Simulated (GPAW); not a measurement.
# Energy-loss spectra of CdTe at finite momentum

Wanted: the plasmon energy of CdTe and how it moves with q. The cell comes from an older database entry, whose edges can differ from later determinations, mostly by under a per cent.

Calculated with GPAW 26.7.0; DFT, LDA, plane-wave PAW (GPAW data sets), scalar-relativistic, RPA, finite momentum transfer.

Report form: the programs' logs are mostly left out.

The database entry behind the starting cell differs from later determinations by our own check (an axis about 1.1 % short against later determinations), so it need not match the best structure at ambient conditions.

## Step 1: The starting structure

Symmetry: F-43m, No. 216, cubic system. The conventional cell has a = 6.410 Å, b = 6.410 Å, c = 6.410 Å, α = 90.00°, β = 90.00°, γ = 90.00°. Nearest to Te lie 4 Cd at 2.78 Å. Nearest to Cd lie 4 Te at 2.78 Å. Farther neighbours and most contacts between anions are not listed.

## Step 2: Ground state

First the ground state: is it a metal or has it a gap?

This step: DFT, LDA, plane-wave PAW (GPAW data sets), scalar-relativistic, ground state (GPAW 26.7.0).

The input, gs.py:

```python
from ase import Atoms
from ase.dft.bandgap import bandgap
from gpaw import GPAW, PW, FermiDirac

atoms = Atoms(['Te', 'Cd'],
              cell=[[0.000000000000, 3.205000000000, 3.205000000000],
                    [3.205000000000, 0.000000000000, 3.205000000000],
                    [3.205000000000, 3.205000000000, 0.000000000000]],
              scaled_positions=[[0.750000000000, 0.750000000000, 0.750000000000],
                                [0.000000000000, 0.000000000000, 0.000000000000]],
              pbc=[True, True, True])
atoms.calc = GPAW(mode=PW(500), xc='LDA', kpts={'size': (6, 6, 6), 'gamma': True},
                  occupations=FermiDirac(0.05), maxiter=150, txt='gs.txt')
print('energy (eV)', atoms.get_potential_energy())
print('Fermi level (eV)', atoms.calc.get_fermi_level())
print('valence electrons', atoms.calc.get_number_of_electrons())
print('gap (eV)', bandgap(atoms.calc, output=None)[0])
print('direct gap (eV)', bandgap(atoms.calc, direct=True, output=None)[0])
atoms.calc.write('gs.gpw')
```

The run is started by

```
> OMP_NUM_THREADS=1 python gs.py
```

The job ended after 6.8 s (1 thread of Arm Neoverse V1, shared host; peak memory 0.13 GiB).

Numbers from this step:

| Item | Value |
| --- | --- |
| energy | -6.328 eV |
| Fermi energy | 4.109 eV |
| gap on the k-mesh | 0.6095 eV |
| direct gap on the mesh | 0.6095 eV |
| electrons | 18 |

There is a gap, 0.61 eV on this mesh (points off the mesh can give less).

## Step 3: Bands for the response

At the fixed density, many empty bands are solved on the mesh of the response, since the spectrum sums over them.

This step: DFT, LDA, plane-wave PAW (GPAW data sets), scalar-relativistic, bands at fixed density (GPAW 26.7.0).

The input, nscf.py:

```python
from ase.dft.bandgap import bandgap
from gpaw import GPAW, FermiDirac

calc = GPAW('gs.gpw').fixed_density(kpts={'size': (9, 9, 9), 'gamma': True}, nbands=64, convergence={'bands': 58},
                                    occupations=FermiDirac(0.001), txt='nscf.txt')
print('gap (eV)', bandgap(calc, output=None)[0])
print('direct gap (eV)', bandgap(calc, direct=True, output=None)[0])
print('top band over the Fermi level (eV)', min(calc.get_eigenvalues(kpt=k)[57] for k in range(len(calc.get_ibz_k_points()))) - calc.get_fermi_level())
calc.write('full.gpw', mode='all')
```

The run is started by

```
> OMP_NUM_THREADS=1 python nscf.py
```

Run time: 1.8 min. Hardware: 1 thread; peak memory 0.21 GiB.

## Step 4: Loss at finite momentum

At finite momentum transfer the loss function −Im 1/ε shows plasmons and single-particle transitions.

This step: DFT, LDA, plane-wave PAW (GPAW data sets), scalar-relativistic, RPA, finite momentum transfer (GPAW 26.7.0).

The input, eels.py:

```python
import numpy as np
from gpaw.response.df import DielectricFunction

df = DielectricFunction('full.gpw', frequencies={'type': 'nonlinear', 'domega0': 0.03, 'omega2': 8},
                        ecut=50,
                        eta=0.15,
                        nbands=58,
                        txt='df.txt')
for i, q_c in enumerate([[0.1111111111, 0.0000000000, 0.0000000000], [0.2222222222, 0.0000000000, 0.0000000000], [0.3333333333, 0.0000000000, 0.0000000000], [0.4444444444, 0.0000000000, 0.0000000000]]):
    df.get_eels_spectrum(xc='RPA', q_c=np.array(q_c), filename=f'eels_{i}.csv')
```

The run is started by

```
> OMP_NUM_THREADS=1 python eels.py
```

Elapsed: 89 s, on 1 thread; peak memory 0.3 GiB.

This step gave:

* centre of weight of the strongest loss peak in the window: 14.15 eV

The loss function −Im 1/ε(q,E) has structure finer than the step of the table below, so its rows give means over 2 eV, whole bins alone (the curve runs from 0 to 36 eV). Peaks (eV: height): q = 0.19 Å⁻¹ 12.1: 1.49, 15.0: 1.53; q = 0.38 Å⁻¹ 14.9: 1.44; q = 0.57 Å⁻¹ 15.6: 1.39; q = 0.75 Å⁻¹ 17.5: 1.29.

The momentum lies along (-0.58, 0.58, 0.58); sum at mesh points, not converged in k. Table of loss function −Im 1/ε(q,E) by energy loss; means over each step:

```csv
energy loss (eV),q = 0.19 Å⁻¹,q = 0.38 Å⁻¹,q = 0.57 Å⁻¹,q = 0.75 Å⁻¹
2,0.0246,0.0112,0.00550,0.00426
4,0.0825,0.0745,0.0501,0.0348
6,0.163,0.142,0.132,0.112
8,0.326,0.300,0.241,0.204
10,0.718,0.610,0.510,0.410
12,1.21,1.08,0.858,0.634
14,1.36,1.25,1.06,0.832
16,1.23,1.26,1.27,1.13
18,0.851,0.925,1.01,1.08
20,0.764,0.777,0.785,0.812
22,0.637,0.633,0.653,0.705
24,0.508,0.518,0.533,0.564
26,0.405,0.392,0.402,0.424
28,0.386,0.375,0.364,0.365
30,0.304,0.310,0.310,0.311
32,0.226,0.243,0.251,0.254
34,0.210,0.221,0.236,0.243
```

## Step 5: Outcome

```
centre of weight of the strongest loss peak in the window (loss at finite momentum, q = 0.19 per Å) : 14.1 eV
```

**Reading.** At q = 0.19 Å⁻¹ the loss function has distinct maxima near 12.1 eV, 13.7 eV, 15.0 eV and 16.8 eV. Loss at finite momentum: the centre of weight of the main loss peak, taken over the points above half height, moves from 14.1 eV at q = 0.19 Å⁻¹ to 17.2 eV at 0.75 Å⁻¹. Heights and fine structure depend on the k-mesh and the broadening typed. Spin-orbit coupling is left out although heavy atoms are present. The window ends at 36 eV, and stronger loss can lie above it. Excitons are missing, and the LDA gap sets the onset of loss too low as a rule.

[Machine, clock and banner lines and Python warnings are left out of the logs.]

[Logs are printed without paths, hosts, clocks, repeated set-up lines and the standing remarks that a program may print on its own settings, such as how far it seeks lower states.]

[Hosts, paths, dates, database ids (printed as entryN), source tags and the programs' standing remarks are cut or masked in the printed files.]
